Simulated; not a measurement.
# Band gap of BaCu2SnS4 (P3_121) from density functionals to GW

Aim: the gap of BaCu2SnS4 (P3_121) at several levels of theory on one structure, with the time that each takes.

Calculated with an electronic-structure code; density functionals, hybrids and G0W0, plane waves, PAW.

Report form: the programs' logs are mostly left out.

In doubt: one-shot GW on d or f shells is unsure (steps 7, 8, 9), so the values of those runs are not to be relied on; masses and optical values from hybrid runs of this build are listed as unsure (step 8), which bears on the screening that GW takes from such a start.

**1. The starting structure**

The structure is trigonal, space group P3_121 (No. 152). Conventional cell: a = 6.437 Å, b = 6.437 Å, c = 15.831 Å, α = 90.00°, β = 90.00°, γ = 120.00°. Ba has 8 S at 3.23 to 3.34 Å nearest. Nearest to Cu lie 4 S at 2.33 to 2.39 Å. Nearest to Sn lie 4 S at 2.45 to 2.46 Å. Nearest to S lie 2 Cu at 2.33 to 2.37 Å and 1 Sn at 2.46 Å and 2 Ba at 3.23 to 3.24 Å. Nearest to S lie 2 Cu at 2.33 to 2.39 Å and 1 Sn at 2.45 Å and 2 Ba at 3.26 to 3.34 Å. Farther neighbours and most contacts between anions are not listed.

The cell and positions are those that the Materials Project relaxed with its own functionals (PBE, PBE+U or r2SCAN), kept fixed. At the settings of the band run the largest force is still 0.18 eV/Å. Spin-orbit coupling is left out unless a step names it. The default PAW set here is soft_2. Its files were made with PBE.

**2. LDA on the 6×6×2 mesh**

This step: DFT, LDA, plane waves, PAW.

Contents of input.yaml:

```yaml
crystal:
  lattice:
    - [6.4365004231, 0.0, 0.0]
    - [-3.2182502115, 5.5741728779, 0.0]
    - [0.0, 0.0, 15.830995]
  atoms:
    - { symbol: Ba, position: [0.426402, 0.426402, 0.5] }
    - { symbol: Ba, position: [0.0, 0.573598, 0.16666667] }
    - { symbol: Ba, position: [0.573598, 0.0, 0.83333333] }
    - { symbol: Cu, position: [0.369782, 0.43384, 0.745199] }
    - { symbol: Cu, position: [0.935942, 0.56616, 0.92146767] }
    - { symbol: Cu, position: [0.43384, 0.369782, 0.254801] }
    - { symbol: Cu, position: [0.064058, 0.630218, 0.41186567] }
    - { symbol: Cu, position: [0.56616, 0.935942, 0.07853233] }
    - { symbol: Cu, position: [0.630218, 0.064058, 0.58813433] }
    - { symbol: Sn, position: [0.704992, 0.0, 0.33333333] }
    - { symbol: Sn, position: [0.0, 0.704992, 0.66666667] }
    - { symbol: Sn, position: [0.295008, 0.295008, 0.0] }
    - { symbol: S, position: [0.765195, 0.65191, 0.335819] }
    - { symbol: S, position: [0.886715, 0.234805, 0.00248567] }
    - { symbol: S, position: [0.34809, 0.113285, 0.66915233] }
    - { symbol: S, position: [0.113285, 0.34809, 0.33084767] }
    - { symbol: S, position: [0.234805, 0.886715, 0.99751433] }
    - { symbol: S, position: [0.65191, 0.765195, 0.664181] }
    - { symbol: S, position: [0.939587, 0.440447, 0.54641] }
    - { symbol: S, position: [0.50086, 0.060413, 0.21307667] }
    - { symbol: S, position: [0.060413, 0.50086, 0.78692333] }
    - { symbol: S, position: [0.440447, 0.939587, 0.45359] }
    - { symbol: S, position: [0.49914, 0.559553, 0.12025667] }
    - { symbol: S, position: [0.559553, 0.49914, 0.87974333] }
kpoints:
  mp_grid: { grid: [6, 6, 2] }
  band_path:
    path:
      - [0.0, 0.0, 0.0]
      - [0.5, 0.0, 0.0]
      - [0.33333333, 0.33333333, 0.0]
      - [0.0, 0.0, 0.5]
      - [0.5, 0.0, 0.5]
      - [0.33333333, 0.33333333, 0.5]
      - [0.0, 0.0, 0.1666666667]
    npoints: 1
hamiltonian:
  xc: lda
scf:
  occupations: { method: fixed }
  n_extra_bands: 12
output:
  eigenvalues: true
  forces: true
  stress: true
```

On the command line:

```sh
dft run input.yaml --threads 32 --pin off --max-ram 129024MiB --backend cuda --events-out ev --progress --plain --runs-dir out --devices 1 --max-vram 157GiB  # rebuilt from the run's record
```

It took 2.2 s on 1 × NVIDIA GB200 with 32 threads of Arm Neoverse V2, shared host; peak memory 1.3 GiB; 10 s of CPU time.

This step gave:

```
pressure             : -4.979 GPa
gap                  : 0.2673 eV
valence top at       : k = (0.000, 0.000, 0.167)
conduction bottom at : Γ
least direct gap     : 0.2763 eV
```

The gap is indirect, with the least direct gap 0.009 eV higher. The pressure of -5 GPa says that this functional would shrink the cell; it is kept.

**3. r2SCAN on the 6×6×2 mesh**

This step: DFT, r2SCAN, plane waves, PAW.

Changes to input.yaml since step 2:

```diff
@@ -34,14 +34,10 @@
     path:
-      - [0.0, 0.0, 0.0]
-      - [0.5, 0.0, 0.0]
-      - [0.33333333, 0.33333333, 0.0]
-      - [0.0, 0.0, 0.5]
-      - [0.5, 0.0, 0.5]
-      - [0.33333333, 0.33333333, 0.5]
-      - [0.0, 0.0, 0.1666666667]
-    npoints: 1
+      - [[0.0, 0.0, 0.0], [0.5, 0.0, 0.0], [0.33333333, 0.33333333, 0.0], [0.0, 0.0, 0.0], [0.0, 0.0, 0.5], [0.5, 0.0, 0.5], [0.33333333, 0.33333333, 0.5], [0.0, 0.0, 0.5]]
+      - [[0.5, 0.0, 0.5], [0.5, 0.0, 0.0]]
+      - [[0.33333333, 0.33333333, 0.5], [0.33333333, 0.33333333, 0.0]]
+    npoints: 6
 hamiltonian:
-  xc: lda
+  xc: r2scan
 scf:
-  occupations: { method: fixed }
+  occupations: { method: fermi_dirac, width: 0.02 }
   n_extra_bands: 12
```

Elapsed: 4 s, on 1 × NVIDIA GB200 with 32 threads; peak memory 2.2 GiB; 32 s of CPU time.

This step gave:

* pressure: -1.429 GPa
* filled bands: 129
* gap: 0.6319 eV
* valence top at: k = (0.000, 0.000, 0.167)
* conduction bottom at: Γ
* least direct gap: 0.6419 eV

The gap stands +0.36 eV against LDA.

**4. r2SCAN+SOC on the 6×6×2 mesh**

Spin-orbit coupling can split or shift the edges; a non-collinear run measures by how much.

This step: DFT, r2SCAN with spin-orbit coupling, plane waves, PAW.

Changes to input.yaml since step 3:

```diff
@@ -34,6 +34,10 @@
     path:
-      - [[0.0, 0.0, 0.0], [0.5, 0.0, 0.0], [0.33333333, 0.33333333, 0.0], [0.0, 0.0, 0.0], [0.0, 0.0, 0.5], [0.5, 0.0, 0.5], [0.33333333, 0.33333333, 0.5], [0.0, 0.0, 0.5]]
-      - [[0.5, 0.0, 0.5], [0.5, 0.0, 0.0]]
-      - [[0.33333333, 0.33333333, 0.5], [0.33333333, 0.33333333, 0.0]]
-    npoints: 6
+      - [0.0, 0.0, 0.0]
+      - [0.5, 0.0, 0.0]
+      - [0.33333333, 0.33333333, 0.0]
+      - [0.0, 0.0, 0.5]
+      - [0.5, 0.0, 0.5]
+      - [0.33333333, 0.33333333, 0.5]
+      - [0.0, 0.0, 0.1666666667]
+    npoints: 1
 hamiltonian:
@@ -42,3 +46,6 @@
   occupations: { method: fermi_dirac, width: 0.02 }
-  n_extra_bands: 12
+  n_extra_bands: 24
+magnetization:
+  noncollinear: true
+  spin_orbit: true
 output:
```

Run time: 7 s. Hardware: 1 × NVIDIA GB200 with 32 threads; peak memory 3.1 GiB; 51 s of CPU time.

Numbers from this step:

| Property | Result |
| --- | --- |
| pressure | -1.447 GPa |
| gap | 0.6132 eV |
| valence top at | k = (0.000, 0.000, 0.167) |
| conduction bottom at | Γ |
| least direct gap | 0.6227 eV |

The gap stands −0.02 eV against r2SCAN.

**5. HSE06 on the 6×6×2 mesh**

HSE06 mixes in a quarter of exact exchange at short range. Exchange couples all pairs of k points, which makes a full band path dear, so levels are read on the mesh and at chosen points.

This step: DFT, HSE06, plane waves, PAW.

Changes to input.yaml since step 4:

```diff
@@ -43,12 +43,7 @@
 hamiltonian:
-  xc: r2scan
+  xc: hse06
 scf:
-  occupations: { method: fermi_dirac, width: 0.02 }
-  n_extra_bands: 24
-magnetization:
-  noncollinear: true
-  spin_orbit: true
+  occupations: { method: fixed }
+  n_extra_bands: 12
 output:
   eigenvalues: true
-  forces: true
-  stress: true
```

Elapsed: 77 s, on 1 × NVIDIA GB200 with 32 threads; peak memory 7.2 GiB.

This step gave:

```
gap                  : 1.467 eV
valence top at       : k = (0.000, 0.000, 0.167)
conduction bottom at : Γ
least direct gap     : 1.479 eV
```

The gap stands +1.20 eV against LDA.

**6. PBE0 on the 6×6×2 mesh**

PBE0 differs from HSE06 by long-range exchange, so the pair shows what that tail is worth.

This step: DFT, PBE0, plane waves, PAW.

Changes to input.yaml since step 5:

```diff
@@ -43,3 +43,3 @@
 hamiltonian:
-  xc: hse06
+  xc: pbe0
 scf:
```

Run time: 76 s. Hardware: 1 × NVIDIA GB200 with 32 threads; peak memory 7.1 GiB; 27 min of CPU time.

Numbers from this step:

* gap: 2.109 eV
* valence top at: k = (0.000, 0.000, 0.167)
* conduction bottom at: Γ
* least direct gap: 2.120 eV

The gap stands +1.84 eV against LDA.

**7. G0W0@r2SCAN, 6×6×2 mesh, 1487 empty bands, screening to 110 eV**

G0W0 replaces the xc potential by the self-energy, built once from these orbitals. Only a window of levels is corrected, while the sums run over the empty bands that the input names.

This step: G0W0 on r2SCAN, plane waves, PAW.

Changes to input.yaml since step 6:

```diff
@@ -32,18 +32,11 @@
   mp_grid: { grid: [6, 6, 2] }
-  band_path:
-    path:
-      - [0.0, 0.0, 0.0]
-      - [0.5, 0.0, 0.0]
-      - [0.33333333, 0.33333333, 0.0]
-      - [0.0, 0.0, 0.5]
-      - [0.5, 0.0, 0.5]
-      - [0.33333333, 0.33333333, 0.5]
-      - [0.0, 0.0, 0.1666666667]
-    npoints: 1
 hamiltonian:
-  xc: pbe0
+  xc: r2scan
 scf:
   occupations: { method: fixed }
-  n_extra_bands: 12
-output:
-  eigenvalues: true
+gw:
+  n_empty_bands: 1487
+  ecut_chi: 110.0
+  qp_bands: [v2, c2]
+  qp_kpoints: band_edges
+  screening: { model: contour_deformation }
```

The job ended after 7 min (1 × NVIDIA GB200 with 32 threads; peak memory 18 GiB).

Numbers from this step:

| Property | Result |
| --- | --- |
| bands summed | 1616 |
| RPA ε∞ on this mesh (eigenvalues) | 7.579, 8.444, 8.444 |
| plane waves in the screening matrix | 1515 |
| G0W0 gap on the mesh | 0.9308 eV |
| k of the valence top | 0, 0, 0 |
| k of the conduction bottom | 0, 0, 0 |
| starting gap on the mesh | 0.6419 eV |
| least direct G0W0 gap on the computed points | 0.9308 eV |

The gap on the mesh goes from 0.64 eV to 0.93 eV, a correction of +0.29 eV. Between the two edge states, bare exchange in place of the xc potential would open the gap by 8.33 eV, and correlation takes back 8.05 eV.

**8. G0W0@HSE06, 6×6×2 mesh, 691 empty bands, screening to 66 eV**

The same correction from a different start measures what one shot leaves open. Bands and cutoff are not those of the step before, so part of the change comes from them.

This step: G0W0 on HSE06, plane waves, PAW.

Changes to input.yaml since step 7:

```diff
@@ -33,3 +33,3 @@
 hamiltonian:
-  xc: r2scan
+  xc: hse06
 scf:
@@ -37,4 +37,4 @@
 gw:
-  n_empty_bands: 1487
-  ecut_chi: 110.0
+  n_empty_bands: 691
+  ecut_chi: 66
   qp_bands: [v2, c2]
```

The job ended after 4.2 min (1 × NVIDIA GB200 with 32 threads; peak memory 10 GiB; 15 min of CPU time).

This step gave:

| Property | Result |
| --- | --- |
| bands summed | 820 |
| RPA ε∞ on this mesh (eigenvalues) | 5.518, 5.658, 5.658 |
| plane waves in the screening matrix | 723 |
| G0W0 gap on the mesh | 1.601 eV |
| k of the valence top | 0, 0, 0 |
| k of the conduction bottom | 0, 0, 0 |
| starting gap on the mesh | 1.479 eV |
| least direct G0W0 gap on the computed points | 1.601 eV |

Against the run with 6×6×2 mesh, 1487 empty bands, screening to 110 eV on r2SCAN, the gap moves by +0.67 eV, while the start moved by +0.84 eV.

**9. G0W0@LDA, 6×6×2 mesh, 691 empty bands, screening to 66 eV**

This step: G0W0 on LDA, plane waves, PAW.

Changes to input.yaml since step 8:

```diff
@@ -33,3 +33,3 @@
 hamiltonian:
-  xc: hse06
+  xc: lda
 scf:
```

Wall time 2.3 min (1 × NVIDIA GB200 with 32 threads); peak memory 5.7 GiB.

This step gave:

```yaml
bands_summed: 820
rpa_eps_infinity_on_this_mesh_eigenvalues: 11.44, 22.22, 22.22
plane_waves_in_the_screening_matrix: 723
g0w0_gap_on_the_mesh: 1.121 eV
k_of_the_valence_top: 0, 0, 0
k_of_the_conduction_bottom: 0, 0, 0
starting_gap_on_the_mesh: 0.2763 eV
least_direct_g0w0_gap_on_the_computed_points: 1.121 eV
```

Against the run with 6×6×2 mesh, 691 empty bands, screening to 66 eV on HSE06, the gap moves by −0.48 eV, while the start moved by −1.20 eV.

**10. The ladder**

Times are wall times on 1 × NVIDIA GB200 with 32 threads of Arm Neoverse V2, shared host, good to a factor of about two. G0W0 rows are gaps on the mesh, lowered by the amount that the mesh misses the start's edges, a rough step that assumes the same correction there, and left as they are where G0W0 moved an edge. Each GW time includes its own self-consistent start, and the row with a band path holds that path's cost.

```
      level   mesh  empty bands, cutoff  gap (eV)  least direct gap (eV)     time
        LDA  6×6×2                    -      0.27                   0.28    2.2 s
     r2SCAN  6×6×2                    -      0.63                   0.64      4 s
 r2SCAN+SOC  6×6×2                    -      0.61                   0.62      7 s
      HSE06  6×6×2                    -      1.47                   1.48     77 s
       PBE0  6×6×2                    -      2.11                   2.12     76 s
G0W0@r2SCAN  6×6×2         1487, 110 eV      0.92                      -    7 min
 G0W0@HSE06  6×6×2           691, 66 eV      1.59                      -  4.2 min
   G0W0@LDA  6×6×2           691, 66 eV      1.11                      -  2.3 min
```

**11. Outcome**

```json
{
  "LDA": "0.27 eV",
  "r2SCAN": "0.63 eV",
  "r2SCAN+SOC": "0.61 eV",
  "HSE06": "1.47 eV",
  "PBE0": "2.11 eV",
  "G0W0@r2SCAN": "0.92 eV (1616 bands)",
  "G0W0@HSE06": "1.59 eV (820 bands)",
  "G0W0@LDA": "1.11 eV (820 bands)",
  "how G0W0 is read": "gap on the mesh, lowered by the amount that the mesh misses the start's edges, a rough step that assumes the same correction there",
  "known limits": "not at the basis limit; d shell near the gap, gap tends to lie low; no spin-orbit coupling; coarse k mesh"
}
```

No functional comes within 0.25 eV of G0W0@r2SCAN. Of the functionals, r2SCAN lies nearest G0W0@r2SCAN (−0.29 eV), at 0.0095 times its time. The G0W0 values span 0.67 eV over their starting points, which themselves span 1.20 eV; the highest and lowest are at different counts of bands, so the spread is not like for like. PBE0 lies 0.64 eV above HSE06, from the long-range exchange that HSE06 screens away. Spin-orbit coupling changes the r2SCAN gap by −0.02 eV; only rows marked SOC hold it. The G0W0 rows differ in bands and cutoff, so their differences hold a basis part of either sign. Bands and cutoff are finite, so the gap is not at the basis limit. The miss can reach some tenths of an eV and take either sign; the mesh is an error of its own. The 6×6×2 mesh is coarse for this cell (its supercell is 32 Å along the shortest edge). The RPA ε∞ on it, from the LDA start, is 11.44 and 22.22; such meshes misread the long-range screening, most where the gap is narrow. A d shell, filled or nearly so, lies near the gap. One-shot GW converges very slowly in bands there, not always from below, and on a semilocal start the gap tends to come out low; starts rich in exact exchange can overshoot instead.

[Paths, hosts, dates, memory and timing lines, banners, echoed tables and standing remarks are left out of the program output.]

[Logs are printed without paths, hosts, clocks, repeated set-up lines and the standing remarks that a program may print on its own settings, such as how far it seeks lower states.]

[Runs of the session that timed out or met a known fault of the program may be left out.]

[Cells called generated may have been cut or substituted from an entry of the Crystallography Open Database or the Materials Project.]

[Hosts, paths, dates, database ids (printed as entryN), source tags and the programs' standing remarks are cut or masked in the printed files.]
